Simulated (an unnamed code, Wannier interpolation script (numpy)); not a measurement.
**ZrRh: Hall response under strain**

Aim: follow the Hall conductivities of ZrRh as the cell is strained.

Program: the unnamed code. Level of theory: PBE, plane waves, spinors with spin–orbit coupling; Wannier interpolation. Results are calculated unless marked as measured.

### 1. Starting point

It takes space group Pm-3m (No. 221, cubic). Conventional cell: a = 3.255 Å, b = 3.255 Å, c = 3.255 Å, α = 90.00°, β = 90.00°, γ = 90.00°. Nearest to Zr lie 8 Rh at 2.82 Å. Nearest to Rh lie 8 Zr at 2.82 Å. Farther neighbours are not listed.

The cell is taken from the Crystallography Open Database. 

### 2. SCF on spinors, the unnamed code

A spin Hall current needs spin–orbit coupling here, so the states are spinors from the start. The run fixes the density and the energy scale for the windows of the Wannier step. A path through the zone is solved too, as a test for the model.

File input.yaml:

```yaml
crystal:
  lattice:
    - [3.255, 0.0, 0.0]
    - [0.0, 3.255, 0.0]
    - [0.0, 0.0, 3.255]
  atoms:
    - { symbol: Zr, position: [0.5, 0.5, 0.5] }
    - { symbol: Rh, position: [0.0, 0.0, 0.0] }
kpoints:
  mp_grid: { grid: [7, 7, 7] }
  band_path:
    path:
      - [0.0, 0.0, 0.0]
      - [0.0, 0.5, 0.0]
      - [0.5, 0.5, 0.0]
      - [0.0, 0.0, 0.0]
      - [0.5, 0.5, 0.5]
      - [0.0, 0.5, 0.0]
    npoints: 15
scf:
  occupations: { method: fermi_dirac, width: 0.05 }
  n_extra_bands: 25
  max_iter: 120
hamiltonian:
  xc: pbe
magnetization:
  noncollinear: true
  spin_orbit: true
output:
  write_bands: true
  eigenvalues: true
checkpoint:
  write: ck
```

Started as:

```sh
$ dft run input.yaml --threads 4 --pin off --max-ram 9216MiB --backend cpu --events-out ev --progress --plain --runs-dir out
```

Numbers of over 12 decimals in the logs are rounded to 6 here.

The program printed:

```text
scf.n_extra_bands = 25 over 29 filled bands (N_el = 29.0): the run solves 54 bands
Engine: dft, x86_64-unknown-linux-gnu
Pseudopotentials: kind: paw_fr
Pseudopotential: Zr, paw_fr, valence charge 12, recommended cutoff 420 eV (normal), Zr.paw#standard-fr
Pseudopotential: Rh, paw_fr, valence charge 17, recommended cutoff 420 eV (normal), Rh.paw#standard-fr
Functional definition: PBE
[...]
k-point 0: bands = [... 25 lower, 16.3642, 16.5871, 16.5871, 19.9812, 19.9812, 19.9812, 19.9812, 23.1281, ... 21 higher]
  k-point 1: bands = [... 25 lower, 16.3968, 16.6130, 16.6130, 19.6000, 19.6000, 20.1175, 20.1175, 22.0504, ... 21 higher]
  k-point 2: bands = [... 25 lower, 16.4050, 16.7825, 16.7825, 18.6748, 18.6748, 20.1381, 20.1381, 20.6041, ... 21 higher]
  k-point 19: bands = [... 25 lower, 16.5178, 16.6465, 16.6465, 18.1869, 18.1869, 18.2384, 18.2384, 23.2759, ... 21 higher]
[key lines of the parts left out:]
SCF converged after 9 iterations
Magnetization: |M| = 0.0000 μB,  M = (+0.0000, +0.0000, +0.0000) μB
Free energy (F): -10590.853528 eV
Fermi energy:    18.889324 eV
```

It took 5 s on 4 threads of AMD EPYC 9R14 (Zen 4), shared host; peak memory 0.56 GiB; 16 s of CPU time.

This step gave:

- Fermi energy: 18.89 eV

The run, held to time reversal, converged; its Fermi energy lies at 18.89 eV on this program's zero.

### 3. Overlaps and projections

Hall sums need up to millions of k-points, far too many to solve directly. Wannier functions carry the Hamiltonian from a coarse mesh to any point. States in the frozen window are kept exactly on the mesh, and the wide outer window gives the s and p orbitals states to project on.

Trial orbitals: Zr 5s, Zr 5p, Zr 4d, Rh 5s, Rh 5p and Rh 4d (36 spinor functions). The windows are counted from the Fermi energy of the run before: outer to 37.3 eV above it, frozen to 3.0 eV.

input.yaml, the sections that differ from step 2:

```yaml
kpoints:
  mp_grid: { grid: [7, 7, 7] }
checkpoint:
  read: ck
output:
  wannier:
    kmesh: [4, 4, 4]
    projections:
      - { species: Zr, l: s, shell: 5 }
      - { species: Zr, l: p, shell: 5 }
      - { species: Zr, l: d, shell: 4 }
      - { species: Rh, l: s, shell: 5 }
      - { species: Rh, l: p, shell: 5 }
      - { species: Rh, l: d, shell: 4 }
    seedname: w
    disentanglement:
      window: [11.67, 56.16]
      frozen_window: [11.67, 21.89]
      conv_tol: 1.0e-07
      mix: 1.0
    minimise: true
    conv_tol: 1.0e-05
    max_iter: 1500
    write_tb: true
# crystal, scf, hamiltonian, magnetization: as in step 2
```

The program printed:

```text
Zr: the file doesn't list 5p, so it is added from the neutral free atom; the dataset's partial waves leave at most 3.6e-4 of an orbital's norm unspanned inside its sphere
Rh: the file doesn't list 5p, so it is added from the neutral free atom; the dataset's partial waves leave at most 1.1e-4 of an orbital's norm unspanned inside its sphere
[...]
Crystal: 2 atoms, lattice volume = 34.487 Å³
[...]
k-point 2: bands = [... 25 lower, 16.4050, 16.7825, 16.7825, 18.6748, 18.6748, 20.1381, 20.1381, 20.6042, ... 21 higher]
  k-point 19: bands = [... 25 lower, 16.5178, 16.6465, 16.6465, 18.1868, 18.1868, 18.2384, 18.2384, 23.2760, ... 21 higher]
Wannier search: line search 1 of at most 1500: gauge-dependent spread (as the search counts it) 20.1061624 Å², largest recent change 9.3e0 Å² and fall left 8.6e-2 Å² against conv_tol 1.0e-5 Å², 0 stops escaped
[key lines of the parts left out:]
SCF converged after 3 iterations
Magnetization: |M| = 0.0000 μB,  M = (+0.0000, +0.0000, +0.0000) μB
Free energy (F): -10590.853528 eV
Fermi energy:    18.889324 eV
```

Run time: 12 s. Hardware: 4 threads; peak memory 0.76 GiB; 40 s of CPU time.

Read from the output:

- gauge-invariant spread: 33.09 Å²
- total spread: 39.35 Å²
- line searches of the spread: 29
- subspace iterations: 85
- mean miss of frozen states between mesh points: 0.007030 eV

The run warns that some states missed the solver's threshold; the test on the path below shows whether that reached the model.

### 4. Interpolation on dense meshes

Now the model is summed over the zone. Several meshes show the convergence; the finer ones use the symmetry of the state to skip equivalent points.

A script picks the subspace from the projections, lowers the spread by a short descent, and takes spin and orbital operators from the orthonormalised projections. Pairs of states closer than 0.02 eV are damped in the spin and orbital sums (the key broadening serves the optics alone). Meshes are rounded to multiples of the Wannier mesh, and the results are averaged over the point group, which imposes its zeros and equalities. The tops of the windows are set anew from the energies on the Wannier mesh. The key l_leaves_out drops the listed p shells from the orbital operator. 

File berry.in:

```
seed = w
model = projections
fermi_energy = 18.88932
temperature = 300
threads = 4
electrons = 13
meshes = 24 24 24  52 52 52  76 76 76
reduce_mesh = true
outer_window = 11.67 55.49
frozen_window = 11.67 21.89
subspace_iterations = 15
spread_steps = 150
start = atomic
l_leaves_out = 2 5  # p shells of the metals
broadening = 0.1
bands_file = bands.tsv
path = 0 0 0  0 0.5 0  0.5 0.5 0  0 0 0  0.5 0.5 0.5  0 0.5 0
check_window = 1.5
```

Started as:

```sh
$ python berry.py berry.in
```

The program printed:

```text
Wannier interpolation of Berry-phase quantities

 bands 88, functions 36, k-points 64 (4 4 4), neighbours 6
 states in the outer window: 62 to 70; frozen: 16 to 22
 subspace: Omega_I = 33.3543 A^2 after 15 iterations; least singular value of the projections 4.10e-02; spread descent 44 steps; share on the trial orbitals 0.9873
 total spread 53.3597 A^2
   n      centre (A)                     spread (A^2)
   1    1.6275    1.6275    1.6275     1.8144
   2    1.6275    1.6275    1.6275     1.8144
   3    1.6275    1.6275    1.6274     2.3427
   4    1.6275    1.6275    1.6276     2.3427
   5    1.6275    1.6275    1.6275     2.3434
   6    1.6275    1.6275    1.6275     2.3434
[...]
sums are averaged over 96 operations of the point group (48 with time reversal)
 Fermi level of the model for 13 electrons at 300 K: 18.9044 eV (+15 meV from the typed one)

 bands on the path within 1.5 eV of the Fermi level: miss against the run's own, r.m.s. 27.6 meV, largest 131 meV (846 levels)
 model ready after 6 s

 anomalous Hall conductivity at the Fermi level (S/cm)
   mesh            T = 0: yz          zx          xy    |  T: yz          zx          xy       seconds   points summed
   24   24   24          0.0         0.0         0.0  |         0.0         0.0         0.0       6.7     13824
   52   52   52          0.0         0.0         0.0  |         0.0         0.0         0.0       2.7      5376
   76   76   76          0.0         0.0         0.0  |         0.0         0.0         0.0       6.7     14080
 mesh 24 24 24: spin Hall z:xy x:yz y:zx     384.1     384.1     384.1; orbital    1919.8    1919.8    1919.8; Nernst   0.000   0.000   0.000
 mesh 52 52 52: spin Hall z:xy x:yz y:zx     382.7     382.7     382.7; orbital    1917.2    1917.2    1917.2; Nernst   0.000   0.000   0.000
 mesh 76 76 76: spin Hall z:xy x:yz y:zx     377.9     377.9     377.9; orbital    1913.5    1913.5    1913.5; Nernst   0.000   0.000   0.000
 largest part removed by the averaging on the shifted mesh 24 24 24 (noise of model and mesh): ahc 1, shc 77, ohc 40

 at the Fermi level, T = 300 K: states below 12.999, density of states 1.871 /eV a cell
[...]
plasma energies xx yy zz (eV):    6.931    6.931    6.931
[...]
spin Hall conductivity ((hbar/e) S/cm); rows current, columns field
   x         0.0        0.0        0.0
             0.0        0.0      377.9
             0.0     -377.9        0.0
   y         0.0        0.0     -377.9
             0.0        0.0        0.0
           377.9        0.0        0.0
   z         0.0      377.9        0.0
          -377.9        0.0        0.0
             0.0        0.0        0.0
 orbital (atom-centred) Hall conductivity ((hbar/e) S/cm); rows current, columns field
   x         0.0        0.0        0.0
             0.0        0.0     1913.5
             0.0    -1913.5        0.0
   y         0.0        0.0    -1913.5
             0.0        0.0        0.0
          1913.5        0.0        0.0
   z         0.0     1913.5        0.0
         -1913.5        0.0        0.0
             0.0        0.0        0.0
[...]
done after 22 s
```

It took 23 s on 4 threads; peak memory 0.34 GiB; 74 s of CPU time.

The model follows the run's bands within 1.5 eV of the Fermi energy to 28 meV r.m.s. and 131 meV at worst, inside the 50 and 400 meV that were set as limits.

On the meshes from coarse to fine the spin Hall component z:xy at 300 K reads 384, 383 and 378 (hbar/e) S/cm. The last step changes it by about 1 %, so at the Fermi energy the sum has settled for this model.

T = 300 K, mesh [76, 76, 76]. Spin Hall conductivity, z:xy = x:yz = y:zx against shift of the Fermi energy, zero at the neutral filling:

| shift of the Fermi energy (eV) | spin Hall conductivity, z:xy = x:yz = y:zx ((hbar/e) S/cm) |
| --- | --- |
| -1.50 | 109 |
| -1.35 | 112 |
| -1.20 | 130 |
| -1.05 | 182 |
| -0.95 | 170 |
| -0.80 | 180 |
| -0.65 | 354 |
| -0.50 | 1147 |
| -0.35 | 532 |
| -0.20 | 474 |
| -0.05 | 378 |
| 0.00 | 378 |
| 0.05 | 371 |
| 0.20 | 322 |
| 0.35 | 252 |
| 0.50 | 90.2 |
| 0.65 | -11.4 |
| 0.80 | 104 |
| 0.95 | 296 |
| 1.05 | 292 |
| 1.20 | 349 |
| 1.35 | -52.1 |
| 1.50 | -161 |

### 5. Self-consistent run, the unnamed code

The cell is changed (volume strain -0.030, counted from the unstrained cell), and the chain is run anew.

The cell differs from the one that the last finished run ended in (a 3.255 → 3.222 Å, b 3.255 → 3.222 Å, c 3.255 → 3.222 Å).

input.yaml, the sections that differ from step 3:

```yaml
crystal:
  lattice:
    - [3.22211896, 0.0, 0.0]
    - [0.0, 3.22211896, 0.0]
    - [0.0, 0.0, 3.22211896]
  atoms:
    - { symbol: Zr, position: [0.5, 0.5, 0.5] }
    - { symbol: Rh, position: [0.0, 0.0, 0.0] }
kpoints:
  mp_grid: { grid: [7, 7, 7] }
  band_path:
    path:
      - [0.0, 0.0, 0.0]
      - [0.0, 0.5, 0.0]
      - [0.5, 0.5, 0.0]
      - [0.0, 0.0, 0.0]
      - [0.5, 0.5, 0.5]
      - [0.0, 0.5, 0.0]
    npoints: 15
output:
  write_bands: true
  eigenvalues: true
checkpoint:
  write: ck
# scf, hamiltonian, magnetization: as in step 3
```

Started as:

```sh
$ dft run input.yaml --threads 4 --pin off --max-ram 9216MiB --backend cpu --events-out ev --progress --plain --runs-dir out
```

The program printed:

```text
[...]
Crystal: 2 atoms, lattice volume = 33.452 Å³
Basis set: ecut = 420 eV, 619 PW (Γ)
Bands: 54, of which v1, the nominal top of the filled ones, is band 29 counted from 1 (28 counted from 0)
Symmetry: 48 space group operations + 48 with time reversal
[...]
k-points: 20 of 343
Projection manifold: j_resolved (fully-relativistic pseudo-atomic orbitals)
[...]
k-point 0: bands = [... 25 lower, 16.9530, 17.1762, 17.1762, 20.7010, 20.7010, 20.7010, 20.7010, 23.9837, ... 21 higher]
  k-point 1: bands = [... 25 lower, 16.9868, 17.2042, 17.2042, 20.2966, 20.2966, 20.8479, 20.8479, 22.8485, ... 21 higher]
  k-point 2: bands = [... 25 lower, 16.9963, 17.3827, 17.3827, 19.3211, 19.3211, 20.8922, 20.8922, 21.3382, ... 21 higher]
  k-point 19: bands = [... 25 lower, 17.1132, 17.2668, 17.2668, 18.8533, 18.8533, 18.9074, 18.9074, 24.1278, ... 21 higher]
[key lines of the parts left out:]
SCF converged after 9 iterations
Magnetization: |M| = 0.0000 μB,  M = (+0.0000, +0.0000, +0.0000) μB
Free energy (F): -10590.791438 eV
Fermi energy:    19.584329 eV
```

Elapsed: 3.9 s, on 4 threads; peak memory 0.56 GiB.

Numbers from this step:

```yaml
fermi_energy: 19.58 eV
```

The run, held to time reversal, converged; its Fermi energy lies at 19.58 eV on this program's zero.

### 6. Overlaps and projections

The Wannier step is made anew for this run.

Trial orbitals: Zr 5s, Zr 5p, Zr 4d, Rh 5s, Rh 5p and Rh 4d (36 spinor functions). The windows are counted from the Fermi energy of the run before: outer to 38.0 eV above it, frozen to 3.0 eV.

input.yaml, the sections that differ from step 5:

```yaml
kpoints:
  mp_grid: { grid: [7, 7, 7] }
checkpoint:
  read: ck
output:
  wannier:
    kmesh: [4, 4, 4]
    projections:
      - { species: Zr, l: s, shell: 5 }
      - { species: Zr, l: p, shell: 5 }
      - { species: Zr, l: d, shell: 4 }
      - { species: Rh, l: s, shell: 5 }
      - { species: Rh, l: p, shell: 5 }
      - { species: Rh, l: d, shell: 4 }
    seedname: w
    disentanglement: { window: [12.25, 57.62], frozen_window: [12.25, 22.58] }
# crystal, scf, hamiltonian, magnetization: as in step 5
```

The program printed:

```text
[...]
Crystal: 2 atoms, lattice volume = 33.452 Å³
Basis set: ecut = 420 eV, 619 PW (Γ)
Bands: 54, of which v1, the nominal top of the filled ones, is band 29 counted from 1 (28 counted from 0)
Symmetry: 48 space group operations + 48 with time reversal
[...]
k-points: 20 of 343
Projection manifold: j_resolved (fully-relativistic pseudo-atomic orbitals)
[...]
k-point 0: bands = [... 25 lower, 16.9530, 17.1762, 17.1762, 20.7010, 20.7010, 20.7010, 20.7010, 23.9837, ... 21 higher]
  k-point 1: bands = [... 25 lower, 16.9868, 17.2041, 17.2041, 20.2966, 20.2966, 20.8479, 20.8479, 22.8485, ... 21 higher]
  k-point 2: bands = [... 25 lower, 16.9963, 17.3827, 17.3827, 19.3211, 19.3211, 20.8922, 20.8922, 21.3383, ... 21 higher]
  k-point 19: bands = [... 25 lower, 17.1132, 17.2668, 17.2668, 18.8532, 18.8532, 18.9074, 18.9074, 24.1278, ... 21 higher]
[key lines of the parts left out:]
SCF converged after 3 iterations
Magnetization: |M| = 0.0000 μB,  M = (+0.0000, +0.0000, +0.0000) μB
Free energy (F): -10590.791438 eV
Fermi energy:    19.584329 eV
```

Wall time 9 s (4 threads); peak memory 0.75 GiB; 29 s of CPU time.

The run warns that some states missed the solver's threshold; the test on the path below shows whether that reached the model.

The run wrote the overlaps, projections and energies for the next step.

### 7. Interpolation on dense meshes

The script again builds its own model from the overlaps and sums it.

File berry.in:

```
seed = w
model = projections
fermi_energy = 19.58433
temperature = 300
threads = 4
electrons = 13
meshes = 24 24 24  52 52 52  80 80 80
reduce_mesh = true
outer_window = 12.25 57.54
frozen_window = 12.25 22.58
subspace_iterations = 15
spread_steps = 150
start = atomic
l_leaves_out = 2 5  # p shells of the metals
broadening = 0.2
bands_file = bands.tsv
path = 0 0 0  0 0.5 0  0.5 0.5 0  0 0 0  0.5 0.5 0.5  0 0.5 0
check_window = 1.5
```

Started as:

```sh
$ python berry.py berry.in
```

The program printed:

```text
Wannier interpolation of Berry-phase quantities

 bands 90, functions 36, k-points 64 (4 4 4), neighbours 6
 states in the outer window: 62 to 72; frozen: 16 to 22
 subspace: Omega_I = 32.8708 A^2 after 15 iterations; least singular value of the projections 3.81e-02; spread descent 44 steps; share on the trial orbitals 0.9861
 total spread 52.5768 A^2
   n      centre (A)                     spread (A^2)
   1    1.6111    1.6111    1.6111     1.8048
   2    1.6110    1.6111    1.6111     1.8048
   3    1.6111    1.6111    1.6110     2.2831
   4    1.6111    1.6111    1.6111     2.2831
   5    1.6110    1.6111    1.6111     2.2836
   6    1.6111    1.6111    1.6111     2.2836
[...]
sums are averaged over 96 operations of the point group (48 with time reversal)
 Fermi level of the model for 13 electrons at 300 K: 19.5977 eV (+13 meV from the typed one)

 bands on the path within 1.5 eV of the Fermi level: miss against the run's own, r.m.s. 27.2 meV, largest 134 meV (828 levels)
 model ready after 6 s

 anomalous Hall conductivity at the Fermi level (S/cm)
   mesh            T = 0: yz          zx          xy    |  T: yz          zx          xy       seconds   points summed
   24   24   24          0.0         0.0         0.0  |         0.0         0.0         0.0       6.8     13824
   52   52   52          0.0         0.0         0.0  |         0.0         0.0         0.0       2.8      5376
   80   80   80          0.0         0.0         0.0  |         0.0         0.0         0.0       8.9     18304
 mesh 24 24 24: spin Hall z:xy x:yz y:zx     395.1     395.1     395.1; orbital    1942.9    1942.9    1942.9; Nernst   0.000   0.000   0.000
 mesh 52 52 52: spin Hall z:xy x:yz y:zx     385.2     385.2     385.2; orbital    1925.2    1925.2    1925.2; Nernst   0.000   0.000   0.000
 mesh 80 80 80: spin Hall z:xy x:yz y:zx     386.8     386.8     386.8; orbital    1932.4    1932.4    1932.4; Nernst   0.000   0.000   0.000
 largest part removed by the averaging on the shifted mesh 24 24 24 (noise of model and mesh): ahc 0, shc 76, ohc 30

 at the Fermi level, T = 300 K: states below 12.999, density of states 1.813 /eV a cell
[...]
plasma energies xx yy zz (eV):    7.097    7.097    7.097
[...]
spin Hall conductivity ((hbar/e) S/cm); rows current, columns field
   x         0.0        0.0        0.0
             0.0        0.0      386.8
             0.0     -386.8        0.0
   y         0.0        0.0     -386.8
             0.0        0.0        0.0
           386.8        0.0        0.0
   z         0.0      386.8        0.0
          -386.8        0.0        0.0
             0.0        0.0        0.0
 orbital (atom-centred) Hall conductivity ((hbar/e) S/cm); rows current, columns field
   x         0.0        0.0        0.0
             0.0        0.0     1932.4
             0.0    -1932.4        0.0
   y         0.0        0.0    -1932.4
             0.0        0.0        0.0
          1932.4        0.0        0.0
   z         0.0     1932.4        0.0
         -1932.4        0.0        0.0
             0.0        0.0        0.0
[...]
done after 25 s
```

It took 25 s on 4 threads; peak memory 0.32 GiB; 83 s of CPU time.

The model follows the run's bands within 1.5 eV of the Fermi energy to 27 meV r.m.s. and 134 meV at worst, inside the 50 and 400 meV that were set as limits.

On the meshes from coarse to fine the spin Hall component z:xy at 300 K reads 395, 385 and 387 (hbar/e) S/cm. The last step changes it by under 1 %, so at the Fermi energy the sum has settled for this model.

[end of part 1 of 2]

[Logs and program files are shortened in this print: banners, set-up blocks, solver, clock and traceback lines can be left out without a mark of their own.]

[Logs are printed without paths, hosts, clocks, repeated set-up lines and the standing remarks that a program may print on its own settings, such as how far it seeks lower states.]

[Hosts, paths, dates, database ids (printed as entryN), source tags and the programs' standing remarks are cut or masked in the printed files.]

[Where a cell is said to come from a database of computed structures, the database is the Materials Project.]

[Lattice constants of own cells that a recipe calls measured were typed without a cited source.]
